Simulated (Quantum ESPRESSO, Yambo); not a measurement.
# NaHO (R3m): Bethe-Salpeter spectra with Yambo, part 2 of 2

Aim: the absorption spectrum of NaHO (R3m) with electron-hole interaction, and what each part of the kernel does.

Quantum ESPRESSO 7.5 and Yambo 5.3.0; PBEsol and many-body steps on it, plane waves. Known limits of the many-body steps: not at the basis limit; coarse k mesh; bindings not settled in the k mesh.

So far. Step 10 (Finite momentum (q 3)): The lowest state lies at 4.703 eV.

### Step 11. RPA with local fields (no direct term)

File bse9.in:

```
optics
bss
bse
em1s
dipoles
rim_cut
RandQpts= 1000000
RandGvec= 1 RL
Chimod= "HARTREE"
BSKmod= "HARTREE"
BSEmod= "resonant"
BSSmod= "h"
BSENGexx= 30 Ry
BSENGBlk= 6 Ry
% BSEQptR
 1 | 1 |
%
% BSEBands
 6 | 12 |
%
% BEnRange
 0 | 11 | eV
%
% BDmRange
 0.1 | 0.1 | eV
%
BEnSteps= 111
% BLongDir
 1 | 0 | 0 |
%
% BndsRnXs
 1 | 41 |
%
NGsBlkXs= 6 Ry
% LongDrXs
 1 | 1 | 1 |
%
% KfnQP_E
 2.722 | 1.0 | 1.0 |
%
BSHayTrs= -0.02
```

Command:

```bash
$ OMP_NUM_THREADS=1 mpirun -n 4 yambo -F bse9.in -J bse9,bse3_W -C bse9 > bse9.log
```

This step gave:

| Property | Result |
| --- | --- |
| transitions in the window | 768 |
| direct gap of the transition levels | 5.921 eV |

### Step 12. Negative scissors

File bse10.in:

```
optics
bss
bse
em1s
dipoles
rim_cut
RandQpts= 1000000
RandGvec= 1 RL
Chimod= "HARTREE"
BSKmod= "SEX"
BSEmod= "resonant"
BSSmod= "d"
BSENGexx= 30 Ry
BSENGBlk= 6 Ry
% BSEQptR
 1 | 1 |
%
% BSEBands
 7 | 12 |
%
% BEnRange
 0 | 9 | eV
%
% BDmRange
 0.1 | 0.1 | eV
%
BEnSteps= 181
% BLongDir
 1 | 0 | 0 |
%
% BndsRnXs
 1 | 41 |
%
NGsBlkXs= 6 Ry
% LongDrXs
 1 | 1 | 1 |
%
% KfnQP_E
 -3.0 | 1.0 | 1.0 |
%
WRbsWF
```

Command:

```bash
$ OMP_NUM_THREADS=1 mpirun -n 4 yambo -F bse10.in -J bse10,bse3_W -C bse10 > bse10.log
```

The run ended normally, though the input holds a fault or crude settings.

The fault put into this input: negative scissors.

### Step 13. Empty states on the mesh, 6×6×6 mesh, 26 bands

This step: Quantum ESPRESSO 7.5; DFT, PBEsol, plane waves, norm-conserving pseudopotentials.

File pw.in:

```
&control
  calculation = 'nscf'
  prefix = 'x'
  outdir = 'o'
  pseudo_dir = 'pseudo'
/
&system
  ibrav = 0
  nat = 3
  ntyp = 3
  ecutwfc = 76.0
  nbnd = 26
  force_symmorphic = .true.
/
&electrons
  conv_thr = 1e-9
  electron_maxstep = 80
  diago_full_acc = .true.
  diago_thr_init = 5e-6
/
ATOMIC_SPECIES
  Na 22.99 Na.upf
  H 1.008 H.upf
  O 15.999 O.upf
CELL_PARAMETERS angstrom
  1.9056533842 1.1002294943 2.5405123348
  -1.9056533842 1.1002294943 2.5405123348
  -0.0000000000 -2.2004589887 2.5405123348
ATOMIC_POSITIONS crystal
  Na 0.0140300000 0.0140300000 0.0140300000
  H 0.6133060000 0.6133060000 0.6133060000
  O 0.4858690000 0.4858690000 0.4858690000
K_POINTS automatic
  6 6 6 0 0 0
```

Command:

```bash
$ OMP_NUM_THREADS=1 mpirun -n 4 pw.x -nk 4 -in pw.in > pw.out
```

Wall time 3 s (4 MPI ranks); peak memory 0.2 GiB.

Numbers from this step:

| Quantity | Value |
| --- | --- |
| gap | 3.199 eV |
| k of the valence top | 0, 0, 0 |
| k of the conduction bottom | 0, 0, 0 |
| least direct gap | 3.199 eV |
| k points computed | 32 |
| lowest point of the top converged band, above the valence top | 35.55 eV |

On this mesh the gap is 3.199 eV.

### Step 14. Conversion and set-up

This step: Yambo 5.3.0; conversion and set-up on PBEsol, plane waves, norm-conserving pseudopotentials.

Command:

```bash
$ (cd o/x.save; p2y > p2y.log; mv SAVE ../..); yambo > setup.log
```

### Step 15. k mesh (6×6×6)

This step: Bethe-Salpeter equation on PBEsol with a scissors shift, plane waves, norm-conserving pseudopotentials.

File bse12.in:

```
optics
bss
bse
em1s
dipoles
rim_cut
RandQpts= 1000000
RandGvec= 1 RL
Chimod= "HARTREE"
BSKmod= "SEX"
BSEmod= "resonant"
BSSmod= "h"
BSENGexx= 30 Ry
BSENGBlk= 4 Ry
% BSEQptR
 1 | 1 |
%
% BSEBands
 7 | 12 |
%
% BEnRange
 0 | 9 | eV
%
% BDmRange
 0.1 | 0.1 | eV
%
BEnSteps= 181
% BLongDir
 1 | 0 | 0 |
%
% BndsRnXs
 1 | 26 |
%
NGsBlkXs= 4 Ry
% LongDrXs
 1 | 1 | 1 |
%
% KfnQP_E
 2.722 | 1.0 | 1.0 |
%
BSHayTrs= -0.02
```

Command:

```bash
$ OMP_NUM_THREADS=1 mpirun -n 4 yambo -F bse12.in -J bse12 -C bse12 > bse12.log
```

This step gave:

* transitions in the window: 1728
* direct gap of the transition levels: 5.921 eV

The window of bands is narrower than in the first exciton run, so this row is not like for like with it.

### Step 16. The runs together

```
                                   run   mesh  transitions  broadening (eV)  direct gap (eV)  lowest state (eV)  binding (eV)  mesh cell's term (eV)  tallest peak (eV)  height
                              excitons  4×4×4          768              0.1            5.921              4.618         1.303                  1.342               6.00    8.41
                      levels from G0W0  4×4×4          512              0.1            5.921              4.647         1.274                  1.342               6.25    8.45
            triplet (no exchange term)  4×4×4          512              0.1            5.921              4.496         1.425                  1.342                  -       -
                   beyond Tamm-Dancoff  4×4×4          512              0.1            5.921              4.613         1.308                  1.342               6.00    7.68
                 finite momentum (q 2)  4×4×4          512              0.1                -              4.662             -                      -               5.35    4.57
                 finite momentum (q 3)  4×4×4          512              0.1                -              4.703             -                      -               8.15    1.48
RPA with local fields (no direct term)  4×4×4          768              0.1            5.921                  -             -                      -              10.50    3.89
                        k mesh (6×6×6)  6×6×6         1728              0.1            5.921                  -             -                      -               4.90    7.63
```

### Step 17. What came out

| Property | Result |
| --- | --- |
| excitons | lowest state 4.618 eV (not settled in the k mesh) |
| levels from G0W0 | lowest state 4.647 eV (not settled in the k mesh) |
| triplet (no exchange term) | lowest state 4.496 eV (not settled in the k mesh) |
| beyond Tamm-Dancoff | lowest state 4.613 eV (not settled in the k mesh) |
| finite momentum (q 2) | lowest state 4.662 eV (not settled in the k mesh) |
| finite momentum (q 3) | lowest state 4.703 eV (not settled in the k mesh) |
| RPA with local fields (no direct term) | tallest peak 10.5 eV |
| k mesh (6×6×6) | tallest peak 4.9 eV |

On the 4×4×4 mesh the lowest exciton lies at 4.618 eV, 1.303 eV below the direct gap; one cell of the mesh carries a screened Coulomb term of 1.34 eV by a cubic estimate, rough for this lattice, so this binding is not shown settled. Levels from G0W0, against «excitons (4×4×4)»: the lowest state moves by +0.029 eV (keys changed: BSEBands, KfnQP_E, BEnRange, BEnSteps and the band window). Triplet (no exchange term), against «excitons (4×4×4)»: the lowest state moves by −0.122 eV (keys changed: BSEBands, BSENGexx, BEnRange, BEnSteps and the band window). Triplets are dark. Beyond Tamm-Dancoff, against «excitons (4×4×4)»: the lowest state stays within 0.01 eV (keys changed: BSEBands, BSEmod, BEnRange, BEnSteps and the band window). Finite momentum (q 2), against «excitons (4×4×4)»: the lowest state moves by +0.044 eV (keys changed: BSEBands, BSEQptR, BEnRange, BEnSteps and the band window). Finite momentum (q 3), against «excitons (4×4×4)»: the lowest state moves by +0.085 eV (keys changed: BSEBands, BSEQptR, BEnRange, BEnSteps and the band window). RPA with local fields (no direct term), against «excitons (4×4×4)»: the tallest peak goes from 6.00 eV to 10.50 eV (keys changed: BSKmod, BSSmod and BSHayTrs). k mesh (6×6×6), against «excitons (4×4×4)»: the tallest peak goes from 6.00 eV to 4.90 eV (keys changed: BndsRnXs, NGsBlkXs, BSEBands, BSENGBlk, BSSmod, BEnRange, BEnSteps, BSHayTrs, the mesh and the band window). A rigid shift treats all transitions alike. In the G0W0 table the openings from the upper filled bands to the empty bands at the same k run from +2.72 to +3.73 eV (median +3.31), where the shift is +2.72 eV, so peaks stand off by such differences. Lines within a few meV of each other can be one level split by numerical noise, or distinct levels. Screening is static and electronic alone, and only transitions inside the band window count. The 4×4×4 mesh is coarse for this cell, which bears on the long-range parts of exchange and screening.

[Paths, hosts, dates, memory and timing lines, banners, echoed tables and standing remarks are left out of the program output.]

[Logs are printed without paths, hosts, clocks, repeated set-up lines and the standing remarks that a program may print on its own settings, such as how far it seeks lower states.]

[Runs of the session that timed out or met a known fault of the program may be left out.]

[Hosts, paths, dates, database ids (printed as entryN), source tags and the programs' standing remarks are cut or masked in the printed files.]
